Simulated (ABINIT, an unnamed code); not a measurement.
# NbC (Niobocarbide): from the cell to the phonon bands, part 3 of 4

Aim: the phonon dispersion of NbC (Niobocarbide), checked by a second program.

ABINIT 10.8.3; DFT PBEsol, scalar-relativistic, plane waves, PseudoDojo norm-conserving pseudopotentials.

So far. Step 4 (Self-consistent run for the response): The cell stands at -0.77 GPa: the relaxation ran with a smoothed and higher cutoff, and the difference is a stress of the finite basis. Step 5 (Zone-centre response): The acoustic modes at Γ come out as far as 5.7 cm⁻¹ from zero, where they should vanish, a small numerical error. The relaxed cell has a = 4.452 Å (conventional setting).

### Step 7. Dispersion

anaddb transforms the dynamical matrices to force constants and back along the path; points of the mesh come back as solved, but for the sum rule and, in polar crystals, the LO-TO term at Γ; the rest is interpolation.

anaddb.abi reads:

```
ddb_filepath "all_DDB"
output_file "anaddb.abo"
outdata_prefix "anaddb"
ifcflag 1
ngqpt 2 2 2
nqshft 1
q1shft 0.0 0.0 0.0
asr 1
chneut 0
dipdip 0
dipquad 0
quadquad 0
enunit 0
eivec 0
nph1l 62
qph1l 
    0.0 0.0 0.0 1.0
    0.05 0.0 0.05 1.0
    0.1 0.0 0.1 1.0
    0.15 0.0 0.15 1.0
    0.2 0.0 0.2 1.0
    0.25 0.0 0.25 1.0
    0.3 0.0 0.3 1.0
    0.35 0.0 0.35 1.0
    0.4 0.0 0.4 1.0
    0.45 0.0 0.45 1.0
    0.5 0.0 0.5 1.0
    0.5125 0.025 0.5125 1.0
    0.525 0.05 0.525 1.0
    0.5375 0.075 0.5375 1.0
    0.55 0.1 0.55 1.0
    0.5625 0.125 0.5625 1.0
    0.575 0.15 0.575 1.0
    0.5875 0.175 0.5875 1.0
    0.6 0.2 0.6 1.0
    0.6125 0.225 0.6125 1.0
    0.625 0.25 0.625 1.0
    0.375 0.375 0.75 1.0
    0.3375 0.3375 0.675 1.0
    0.3 0.3 0.6 1.0
    0.2625 0.2625 0.525 1.0
    0.225 0.225 0.45 1.0
    0.1875 0.1875 0.375 1.0
    0.15 0.15 0.3 1.0
    0.1125 0.1125 0.225 1.0
    0.075 0.075 0.15 1.0
    0.0375 0.0375 0.075 1.0
    0.0 0.0 0.0 1.0
    0.05 0.05 0.05 1.0
    0.1 0.1 0.1 1.0
    0.15 0.15 0.15 1.0
    0.2 0.2 0.2 1.0
    0.25 0.25 0.25 1.0
    0.3 0.3 0.3 1.0
    0.35 0.35 0.35 1.0
    0.4 0.4 0.4 1.0
    0.45 0.45 0.45 1.0
    0.5 0.5 0.5 1.0
    0.5 0.475 0.525 1.0
    0.5 0.45 0.55 1.0
    0.5 0.425 0.575 1.0
    0.5 0.4 0.6 1.0
    0.5 0.375 0.625 1.0
    0.5 0.35 0.65 1.0
    0.5 0.325 0.675 1.0
    0.5 0.3 0.7 1.0
    0.5 0.275 0.725 1.0
    0.5 0.25 0.75 1.0
    0.5 0.225 0.725 1.0
    0.5 0.2 0.7 1.0
    0.5 0.175 0.675 1.0
    0.5 0.15 0.65 1.0
    0.5 0.125 0.625 1.0
    0.5 0.1 0.6 1.0
    0.5 0.075 0.575 1.0
    0.5 0.05 0.55 1.0
    0.5 0.025 0.525 1.0
    0.5 0.0 0.5 1.0
```

mrgddb.in reads:

```
all_DDB
merged
3
dfpt_gammao_DDB
dfpt_qo_DS1_DDB
dfpt_qo_DS2_DDB
```

Run with:

```
$ mrgddb < mrgddb.in > mrgddb.log
$ OMP_NUM_THREADS=1 anaddb anaddb.abi > anaddb.log
```

anaddb.abo, the main output file:

```text
[banners, grids, parts of the stress and lines that vanish by symmetry left out]
-outvars_anaddb: echo values of input variables ----------------------

 Flags :
[...]
Phonon wavevector (reduced coordinates) :  0.00000  0.00000  0.00000
 Phonon energies in Hartree :
[...]
Phonon frequencies in cm-1    :
-  0.000000E+00  0.000000E+00  0.000000E+00  5.423754E+02  5.423754E+02
-  5.423754E+02
[...]
Phonon wavevector (reduced coordinates) :  0.05000  0.00000  0.05000
 Phonon energies in Hartree :
[...]
Phonon frequencies in cm-1    :
-  2.517900E+01  2.517900E+01  4.520675E+01  5.445779E+02  5.445779E+02
-  5.446928E+02
[...]
Phonon wavevector (reduced coordinates) :  0.10000  0.00000  0.10000
 Phonon energies in Hartree :
[...]
Phonon frequencies in cm-1    :
-  4.982157E+01  4.982157E+01  8.721170E+01  5.505021E+02  5.505021E+02
-  5.512871E+02
[...]
Phonon wavevector (reduced coordinates) :  0.15000  0.00000  0.15000
 Phonon energies in Hartree :
[...]
Phonon frequencies in cm-1    :
-  7.420204E+01  7.420204E+01  1.240323E+02  5.582765E+02  5.582765E+02
-  5.609995E+02
[...]
Phonon wavevector (reduced coordinates) :  0.20000  0.00000  0.20000
 Phonon energies in Hartree :
[...]
Phonon frequencies in cm-1    :
-  9.912685E+01  9.912685E+01  1.553091E+02  5.654221E+02  5.654221E+02
-  5.719043E+02
  Phonon wavevector (reduced coordinates) :  0.25000  0.00000  0.25000
 Phonon energies in Hartree :
[...]
Phonon frequencies in cm-1    :
-  1.248606E+02  1.248606E+02  1.816637E+02  5.697379E+02  5.697379E+02
-  5.818478E+02
  Phonon wavevector (reduced coordinates) :  0.30000  0.00000  0.30000
 Phonon energies in Hartree :
[...]
Phonon frequencies in cm-1    :
-  1.504421E+02  1.504421E+02  2.036684E+02  5.701225E+02  5.701225E+02
-  5.892695E+02
  Phonon wavevector (reduced coordinates) :  0.35000  0.00000  0.35000
 Phonon energies in Hartree :
[...]
Phonon frequencies in cm-1    :
-  1.738816E+02  1.738816E+02  2.213153E+02  5.669709E+02  5.669709E+02
-  5.937160E+02
  Phonon wavevector (reduced coordinates) :  0.40000  0.00000  0.40000
 Phonon energies in Hartree :
[...]
Phonon frequencies in cm-1    :
-  1.928147E+02  1.928147E+02  2.342035E+02  5.620136E+02  5.620136E+02
-  5.957440E+02
  Phonon wavevector (reduced coordinates) :  0.45000  0.00000  0.45000
 Phonon energies in Hartree :
[...]
Phonon frequencies in cm-1    :
-  2.051297E+02  2.051297E+02  2.419894E+02  5.576405E+02  5.576405E+02
-  5.963737E+02
  Phonon wavevector (reduced coordinates) :  0.50000  0.00000  0.50000
 Phonon energies in Hartree :
[...]
Phonon frequencies in cm-1    :
-  2.094014E+02  2.094014E+02  2.445806E+02  5.559118E+02  5.559118E+02
-  5.964741E+02
  Phonon wavevector (reduced coordinates) :  0.51250  0.02500  0.51250
 Phonon energies in Hartree :
[...]
Phonon frequencies in cm-1    :
-  2.092484E+02  2.094019E+02  2.442395E+02  5.560701E+02  5.563531E+02
-  5.966237E+02
  Phonon wavevector (reduced coordinates) :  0.52500  0.05000  0.52500
 Phonon energies in Hartree :
[...]
Phonon frequencies in cm-1    :
-  2.087880E+02  2.093961E+02  2.432193E+02  5.565410E+02  5.576654E+02
-  5.970669E+02
  Phonon wavevector (reduced coordinates) :  0.53750  0.07500  0.53750
 Phonon energies in Hartree :
[...]
Phonon frequencies in cm-1    :
-  2.080172E+02  2.093643E+02  2.415291E+02  5.573123E+02  5.598133E+02
-  5.977865E+02
[...]
Phonon wavevector (reduced coordinates) :  0.50000  0.47500  0.52500
 Phonon energies in Hartree :
[...]
Phonon frequencies in cm-1    :
-  1.215103E+02  1.219116E+02  1.676004E+02  5.983191E+02  5.990930E+02
-  6.603190E+02
  Phonon wavevector (reduced coordinates) :  0.50000  0.45000  0.55000
 Phonon energies in Hartree :
[...]
Phonon frequencies in cm-1    :
-  1.287162E+02  1.301533E+02  1.713480E+02  5.960330E+02  5.990379E+02
-  6.563594E+02
  Phonon wavevector (reduced coordinates) :  0.50000  0.42500  0.57500
 Phonon energies in Hartree :
[...]
Phonon frequencies in cm-1    :
-  1.392530E+02  1.419899E+02  1.769689E+02  5.925281E+02  5.989567E+02
-  6.500882E+02
  Phonon wavevector (reduced coordinates) :  0.50000  0.40000  0.60000
 Phonon energies in Hartree :
[...]
Phonon frequencies in cm-1    :
-  1.515985E+02  1.555426E+02  1.836910E+02  5.882309E+02  5.988625E+02
-  6.419833E+02
  Phonon wavevector (reduced coordinates) :  0.50000  0.37500  0.62500
 Phonon energies in Hartree :
[...]
Phonon frequencies in cm-1    :
-  1.643832E+02  1.691911E+02  1.906763E+02  5.836723E+02  5.987689E+02
-  6.326844E+02
  Phonon wavevector (reduced coordinates) :  0.50000  0.35000  0.65000
 Phonon energies in Hartree :
[...]
Phonon frequencies in cm-1    :
-  1.765197E+02  1.816982E+02  1.971314E+02  5.794182E+02  5.986870E+02
-  6.229652E+02
[...]
Phonon wavevector (reduced coordinates) :  0.50000  0.02500  0.52500
 Phonon energies in Hartree :
[...]
Phonon frequencies in cm-1    :
-  2.091425E+02  2.093579E+02  2.439015E+02  5.562948E+02  5.567227E+02
-  5.967703E+02
  Phonon wavevector (reduced coordinates) :  0.50000  0.00000  0.50000
 Phonon energies in Hartree :
[...]
Phonon frequencies in cm-1    :
-  2.094014E+02  2.094014E+02  2.445806E+02  5.559118E+02  5.559118E+02
-  5.964741E+02
-
```

Read from the output:

```yaml
lowest_frequency_on_the_path: 0 cm⁻¹
```

Anaddb. The phonon branches at the labelled points (cm⁻¹):

| point | branch 1 | branch 2 | branch 3 | branch 4 | branch 5 | branch 6 |
| --- | --- | --- | --- | --- | --- | --- |
| Γ | 0 | 0 | 0 | 542 | 542 | 542 |
| halfway | 125 | 125 | 182 | 570 | 570 | 582 |
| X | 209 | 209 | 245 | 556 | 556 | 596 |
| halfway | 206 | 209 | 236 | 560 | 566 | 600 |
| U | 194 | 206 | 213 | 568 | 591 | 607 |
| jump to K | 194 | 206 | 213 | 568 | 591 | 607 |
| halfway | 111 | 130 | 159 | 569 | 589 | 606 |
| Γ | 0 | 0 | 0 | 542 | 542 | 542 |
| halfway | 100 | 100 | 135 | 569 | 569 | 601 |
| L | 119 | 119 | 166 | 599 | 599 | 662 |
| halfway | 164 | 169 | 191 | 584 | 599 | 633 |
| W | 205 | 206 | 206 | 572 | 598 | 598 |
| halfway | 204 | 208 | 230 | 564 | 573 | 602 |
| X | 209 | 209 | 245 | 556 | 556 | 596 |

The phonon branches as a text plot (rows in cm⁻¹):

```
    648 |                                     ********
    620 |                 ******             *        ***
    593 |      *************   ***         ** *******************
    565 |   *************************    *****          *********
    538 |***                        ******
    510 |
    482 |
    455 |
    427 |
    400 |
    372 |
    345 |
    317 |
    289 |
    262 |
    234 |        ********                                    ****
    207 |       *   *********                          **********
    179 |      * ***       *****                 ********
    152 |    ** *            *****           ****   ***
    124 |   *  *               *****       ** ******
     96 |  * **                  ***      ****
     69 |   *                     ***    **
     41 | **                        **  **
     14 |**                          ****
         Γ           X  U|K            Γ         L        W     X
```

All branches are real along the path.

### Step 8. Sums over the zone

Sums over the zone need many more wavevectors than were solved, so the interpolation is sampled on a dense mesh.

anaddb.abi reads:

```
ddb_filepath "all_DDB"
output_file "anaddb.abo"
outdata_prefix "anaddb"
ifcflag 1
ngqpt 2 2 2
nqshft 1
q1shft 0.0 0.0 0.0
asr 1
chneut 0
dipdip 0
dipquad 0
quadquad 0
prtdos 2
ng2qpt 18 18 18
dosdeltae 4.5563e-06
ntemper 11
temperinc 100.0
tempermin 0.0
```

Run with:

```
$ OMP_NUM_THREADS=1 anaddb anaddb.abi > anaddb.log
```

anaddb.abo, the main output file:

```text
-outvars_anaddb: echo values of input variables ----------------------

 Flags :
     ifcflag         1
 Miscellaneous information :
         asr         1
      chneut         0
 Interatomic Force Constants Inputs :
      dipdip         0
     dipquad         0
    quadquad         0
      ifcana         0
      ifcout         0
 Description of grid 1 :
        brav         1
       ngqpt         2         2         2
      nqshft         1
      q1shft
                     0.00000000E+00  0.00000000E+00  0.00000000E+00
 Phonon DOS information :
   dosdeltae  4.55630000E-06
    dossmear  4.55633525E-06
 Description of grid 2 (Fourier interp. or BZ sampling):
      ng2qpt        18        18        18
      ngrids         4
      q2shft         0.00000000E+00  0.00000000E+00  0.00000000E+00

================================================================================

 read the DDB information and perform some checks

  ==== Info on the Cryst% object ====
 Real(R)+Recip(G) space primitive vectors, cartesian coordinates (Bohr,Bohr^-1):
 R(1)=  0.0000000  4.2063966  4.2063966  G(1)= -0.1188666  0.1188666  0.1188666
 R(2)=  4.2063966  0.0000000  4.2063966  G(2)=  0.1188666 -0.1188666  0.1188666
 R(3)=  4.2063966  4.2063966  0.0000000  G(3)=  0.1188666  0.1188666 -0.1188666
 Unit cell volume ucvol=  1.4885405E+02 bohr^3
 Angles (23,13,12)=  6.00000000E+01  6.00000000E+01  6.00000000E+01 degrees
 Time-reversal symmetry is present
 Reduced atomic positions [iatom, xred, symbol]:
    1)    0.0000000  0.0000000  0.0000000  Nb
    2)    0.5000000  0.5000000  0.5000000   C

 DDB file with 3 blocks has been read.

================================================================================

 Calculation of the interatomic forces

       Homogeneous q point set in the B.Z.
 Grid q points  :        8
  1)   0.00000000E+00  0.00000000E+00  0.00000000E+00
  2)   5.00000000E-01  0.00000000E+00  0.00000000E+00
  3)   0.00000000E+00  5.00000000E-01  0.00000000E+00
  4)   5.00000000E-01  5.00000000E-01  0.00000000E+00
  5)   0.00000000E+00  0.00000000E+00  5.00000000E-01
  6)   5.00000000E-01  0.00000000E+00  5.00000000E-01
  7)   0.00000000E+00  5.00000000E-01  5.00000000E-01
  8)   5.00000000E-01  5.00000000E-01  5.00000000E-01

 The interatomic forces have been obtained

================================================================================

 Calculation of phonon density of states

 Average speed of sound partial sums:     0.1752639748E-02 (at units)
-                                   =           3.8342 [km/s]

 Debye frequency from partial sums:     0.1289009450E-02 (Ha)
-                                 =     0.8481274753E+01 (THz)
-Debye temperature from partial sums:     0.4070369911E+03 (K)

 Average speed of sound:     0.2226510706E-02 (at units)
-                      =           4.8709 [km/s]

 Debye frequency from DOS:     0.1637526105E-02 (Ha)
-                        =     0.1077440418E+02 (THz)
-Debye temperature from DOS:     0.5170898465E+03 (K)

-
```

Read from the output:

```
share of modes beyond 3i cm⁻¹ on the dense interpolated mesh : 0
```

The phonon density of states has structure finer than the step of the table below, so its rows give means over 20 cm⁻¹, whole bins alone (the curve runs from -30 to 690 cm⁻¹). Peaks (cm⁻¹: height): 202.0: 0.0387, 574.0: 0.0710, 598.0: 0.0677.

Tetrahedra. Table of phonon density of states by wavenumber; means over each step:

| wavenumber (cm⁻¹) | phonon density of states (1/cm⁻¹/cell) |
| --- | --- |
| 0 | 1.0e-6 |
| 20 | 7.8e-5 |
| 40 | 5.6e-4 |
| 60 | 0.00151 |
| 80 | 0.00326 |
| 100 | 0.00652 |
| 120 | 0.0146 |
| 140 | 0.0200 |
| 160 | 0.0250 |
| 180 | 0.0331 |
| 200 | 0.0351 |
| 220 | 0.00813 |
| 240 | 0.00204 |
| 260 | 0 |
| 280 | 0 |
| 300 | 0 |
| 320 | 0 |
| 340 | 0 |
| 360 | 0 |
| 380 | 0 |
| 400 | 0 |
| 420 | 0 |
| 440 | 0 |
| 460 | 0 |
| 480 | 0 |
| 500 | 0 |
| 520 | 0 |
| 540 | 9.6e-4 |
| 560 | 0.0204 |
| 580 | 0.0548 |
| 600 | 0.0454 |
| 620 | 0.0192 |
| 640 | 0.00774 |
| 660 | 0.00156 |

(Continued in part 4 of 4.)

[Host names and launcher messages were left out of these logs when they were recorded.]

[Logs are printed without paths, hosts, clocks, repeated set-up lines and the standing remarks that a program may print on its own settings, such as how far it seeks lower states.]

[Hosts, paths, dates, database ids (printed as entryN), source tags and the programs' standing remarks are cut or masked in the printed files.]
